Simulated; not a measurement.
# Magnetic state of Mn3ZnN from several starts, part 2 of 2

A self-consistent run ends on one state, which hangs on the start. Several orders of Mn3ZnN are therefore started and their energies compared.

Plane-wave spin-polarised DFT; first run at PBE; each input names its own settings.

So far, largest site moment (μB): step 2 (run 1 (ferro +++)) 2.23; step 3 (start 2: antiferro q=(0,0,1/2) +−+−+−) 2.45; step 4 (run 3 (antiferro q=(0,0,1/2) +−−++−)) 2.43.

### Step 5. Order 4, typed as antiferro q=(1/2,1/2,1/2) +−+−+−

Level of this step: PBE; plane-wave spin-polarised DFT, collinear, PAW, self-consistent single point; PAW set soft_1.

This order needs a doubled cell of 10 atoms.

This run holds the same structure in another cell (a 3.902 → 7.804 Å, b 3.902 → 5.518 Å, c 7.804 → 5.518 Å, α 90.0 → 60.0°, β 90.0 → 45.0°, γ 90.0 → 45.0°).

The input, input.yaml:

```yaml
crystal:
  lattice:
    - [7.804, 0.0, 0.0]
    - [3.902, 3.902, 0.0]
    - [3.902, 0.0, 3.902]
  atoms:
    - { symbol: Mn, position: [0.5, 0.5, 0.5], spin: 3.5 }
    - { symbol: Mn, position: [0.0, 0.5, 0.5], spin: -3.5 }
    - { symbol: Mn, position: [0.0, 0.0, 0.5], spin: 3.5 }
    - { symbol: Mn, position: [0.5, 0.0, 0.5], spin: -3.5 }
    - { symbol: Mn, position: [0.0, 0.5, 0.0], spin: 3.5 }
    - { symbol: Mn, position: [0.5, 0.5, 0.0], spin: -3.5 }
    - { symbol: Zn, position: [0.0, 0.0, 0.0] }
    - { symbol: Zn, position: [0.5, 0.0, 0.0] }
    - { symbol: "N", position: [0.75, 0.5, 0.5] }
    - { symbol: "N", position: [0.25, 0.5, 0.5] }
magnetization:
  spin_polarized: true
kpoints:
  mp_grid: { grid: [4, 8, 8] }
hamiltonian:
  xc: pbe
  pseudopotentials: { kind: paw, paw: { folder: soft_1 } }
scf:
  occupations: { method: fermi_dirac, width: 0.05 }
  lower_state_search: "off"
checkpoint:
  write: ground.run
  compress: false
  write_wavefunctions: false
  write_every: 100000
```

The run is started by

```console
> dft run input.yaml --threads 4 --pin off --max-ram 8192MiB --backend cpu --events-out ev --progress --plain --runs-dir out
```

Numbers of over 12 decimals in the logs are rounded to 6 here.

Log:

```text
[...]
Crystal: 10 atoms, lattice volume = 118.821 Å³
Basis set: ecut = 420 eV, 2277 PW (Γ)
Bands: 87, of which v1, the nominal top of the filled ones, is band 62 counted from 1 (61 counted from 0)
Symmetry: 12 space group operations
[...]
k-points: 35 of 256
[...]
Starting moments: Σ|m| = 21 μB on 6 of 10 sites
[...]
Free energy (F): -30800.888569 eV
[...]
Internal energy: -30800.778689 eV  (E = F + TS)
E sigma→0 (E₀):  -30800.833629 eV
Entropy (-TS):   -0.109880 eV (-10.988 meV/atom)
Fermi energy:    14.925958 eV
[...]
[key lines of the parts left out:]
SCF converged after 15 iterations
Magnetization: 0.0000 μB (62.0000 up, 62.0000 down)
```

It took 7.2 s on 4 threads of Arm Neoverse V2, shared host; peak memory 0.86 GiB; 28 s of CPU time.

The run ends antiferromagnetic, with moments up to 2.08 μB, 19.8 meV an atom below the first run in free energy.

### Step 6. Order 5, typed as antiferro q=(0,1/2,1/2) +−+−+−

This order needs a doubled cell of 10 atoms.

This run holds the same structure in another cell (a 7.804 → 3.902 Å, b 5.518 → 7.804 Å, α 60.0 → 45.0°, β 45.0 → 90.0°, γ 45.0 → 90.0°).

input.yaml, the sections that differ from step 5:

```yaml
crystal:
  lattice:
    - [3.902, 0.0, 0.0]
    - [0.0, 7.804, 0.0]
    - [0.0, 3.902, 3.902]
  atoms:
    - { symbol: Mn, position: [0.0, 0.0, 0.5], spin: 3.5 }
    - { symbol: Mn, position: [0.0, 0.5, 0.5], spin: -3.5 }
    - { symbol: Mn, position: [0.5, 0.75, 0.5], spin: 3.5 }
    - { symbol: Mn, position: [0.5, 0.25, 0.5], spin: -3.5 }
    - { symbol: Mn, position: [0.5, 0.25, 0.0], spin: 3.5 }
    - { symbol: Mn, position: [0.5, 0.75, 0.0], spin: -3.5 }
    - { symbol: Zn, position: [0.0, 0.0, 0.0] }
    - { symbol: Zn, position: [0.0, 0.5, 0.0] }
    - { symbol: "N", position: [0.5, 0.0, 0.5] }
    - { symbol: "N", position: [0.5, 0.5, 0.5] }
kpoints:
  mp_grid: { grid: [8, 4, 8] }
# magnetization, hamiltonian, scf, checkpoint: as in step 5
```

Log:

```text
[...]
Crystal: 10 atoms, lattice volume = 118.821 Å³
Basis set: ecut = 420 eV, 2369 PW (Γ)
Bands: 87, of which v1, the nominal top of the filled ones, is band 62 counted from 1 (61 counted from 0)
Symmetry: 4 space group operations
[...]
k-points: 65 of 256 (time reversal used)
[...]
Starting moments: Σ|m| = 21 μB on 6 of 10 sites
[...]
Per-site moments (μB) at R_I (Å): [(2.458694, 0.804788), (-2.458694, 0.804788), (2.003341, 0.804788), (-2.003341, 0.804787), (2.003341, 0.804788), (-2.003341, 0.804788), (0.0045054, 1.138141), (-0.0045054, 1.138141), (-0.021864, 0.804788), (0.021864, 0.804787)]
Free energy (F): -30801.072315 eV
[...]
Internal energy: -30800.992633 eV  (E = F + TS)
E sigma→0 (E₀):  -30801.032474 eV
Entropy (-TS):   -0.079682 eV (-7.968 meV/atom)
Fermi energy:    14.991933 eV
[...]
[key lines of the parts left out:]
SCF converged after 17 iterations
Magnetization: 0.0000 μB (62.0000 up, 62.0000 down)
```

Elapsed: 28 s, on 4 threads; peak memory 1 GiB.

The run ends antiferromagnetic, with moments up to 2.46 μB, 38.1 meV an atom below the first run in free energy.

### Step 7. Start 6: ferri ++−

input.yaml, the sections that differ from step 6:

```yaml
crystal:
  lattice:
    - [3.902, 0.0, 0.0]
    - [0.0, 3.902, 0.0]
    - [0.0, 0.0, 3.902]
  atoms:
    - { symbol: Mn, position: [0.0, 0.5, 0.5], spin: 3.5 }
    - { symbol: Mn, position: [0.5, 0.0, 0.5], spin: 3.5 }
    - { symbol: Mn, position: [0.5, 0.5, 0.0], spin: -3.5 }
    - { symbol: Zn, position: [0.0, 0.0, 0.0] }
    - { symbol: "N", position: [0.5, 0.5, 0.5] }
kpoints:
  mp_grid: { grid: [8, 8, 8] }
# magnetization, hamiltonian, scf, checkpoint: as in step 6
```

Log:

```text
[...]
Crystal: 5 atoms, lattice volume = 59.410 Å³
Basis set: ecut = 420 eV, 1189 PW (Γ)
Bands: 44, of which v1, the nominal top of the filled ones, is band 31 counted from 1 (30 counted from 0)
Symmetry: 16 space group operations
[...]
k-points: 75 of 512
[...]
Starting moments: Σ|m| = 10.5 μB on 3 of 5 sites
[...]
Absolute magnetization: 7.3576 μB (∫|ρ↑−ρ↓|, with the PAW one-centre terms)
[...]
Per-site moments (μB) at R_I (Å): [(1.741433, 0.804788), (1.741433, 0.804788), (-2.524030, 0.804788), (-0.031077, 1.138141), (-0.028248, 0.804788)]
Free energy (F): -15400.481169 eV
[...]
Internal energy: -15400.440678 eV  (E = F + TS)
E sigma→0 (E₀):  -15400.460924 eV
Entropy (-TS):   -0.040491 eV (-8.098 meV/atom)
Fermi energy:    14.943055 eV
[...]
[key lines of the parts left out:]
SCF converged after 22 iterations
Magnetization: 0.9874 μB (31.4937 up, 30.5063 down)
```

Run time: 10 s. Hardware: 4 threads; peak memory 0.56 GiB.

The run ends ferrimagnetic, with moments up to 2.52 μB, 27.1 meV an atom below the first run in free energy.

### Step 8. Energies of the orders

Lowest of the starts tried; no proof of the ground state. Ranking, by row:

| typed order | final state | order kept | energy over the lowest (meV an atom) | energy (meV a magnetic atom) | largest moment (μB) | net moment (μB a cell) | atoms |
| --- | --- | --- | --- | --- | --- | --- | --- |
| antiferro q=(0,0,1/2) +--++- | antiferromagnetic | yes | 0 | 0 | 2.426 | 0 | 10 |
| antiferro q=(0,1/2,1/2) +-+-+- | antiferromagnetic | yes | 11.21 | 18.69 | 2.459 | 0 | 10 |
| ferri ++- | ferrimagnetic | yes | 22.21 | 37.02 | 2.524 | 0.987 | 5 |
| antiferro q=(0,0,1/2) +-+-+- | antiferromagnetic | yes | 27.71 | 46.18 | 2.453 | 0 | 10 |
| antiferro q=(1/2,1/2,1/2) +-+-+- | antiferromagnetic | yes | 29.59 | 49.31 | 2.076 | 0 | 10 |
| ferro +++ | ferromagnetic | yes | 49.35 | 82.25 | 2.231 | 7.444 | 5 |

### Step 9. Summary of results

```json
{
  "lowest state found": "antiferromagnetic (typed antiferro q=(0,0,1/2) +−−++−)",
  "largest site moment in that state": "2.43 μB",
  "net moment a cell in that state": "0 μB",
  "next state": "antiferromagnetic, 18.7 meV a magnetic atom higher"
}
```

What this shows: Of the runs that finished, the antiferromagnetic state from the start «antiferro q=(0,0,1/2) +−−++−» lies lowest, with moments up to 2.43 μB, 19 meV a magnetic atom below the next, another antiferromagnetic state. The moment on Mn3 and its copies runs from 1.76 to 2.52 μB over the orders, so it hangs on the order, and a model of rigid spins is rough.

Caveats: Only free energies at a smearing of 0.05 eV are compared; with states at the Fermi level the differences shift at zero width. Only 6 distinct end states were reached, which is no proof of the ground state: further patterns and wavevectors are not in the ranking. The cell is a database entry; whether it is the phase that this substance takes at low temperature was not checked, so the results belong to this structure alone. The program's own search for lower states was off in the run that this rests on.

[Logs and program files are shortened in this print: banners, set-up blocks, solver, clock and traceback lines can be left out without a mark of their own.]

[Logs are printed without paths, hosts, clocks, repeated set-up lines and the standing remarks that a program may print on its own settings, such as how far it seeks lower states.]

[Hosts, paths, dates, database ids (printed as entryN), source tags and the programs' standing remarks are cut or masked in the printed files.]

[Where a cell is said to come from a database of computed structures, the database is the Materials Project.]
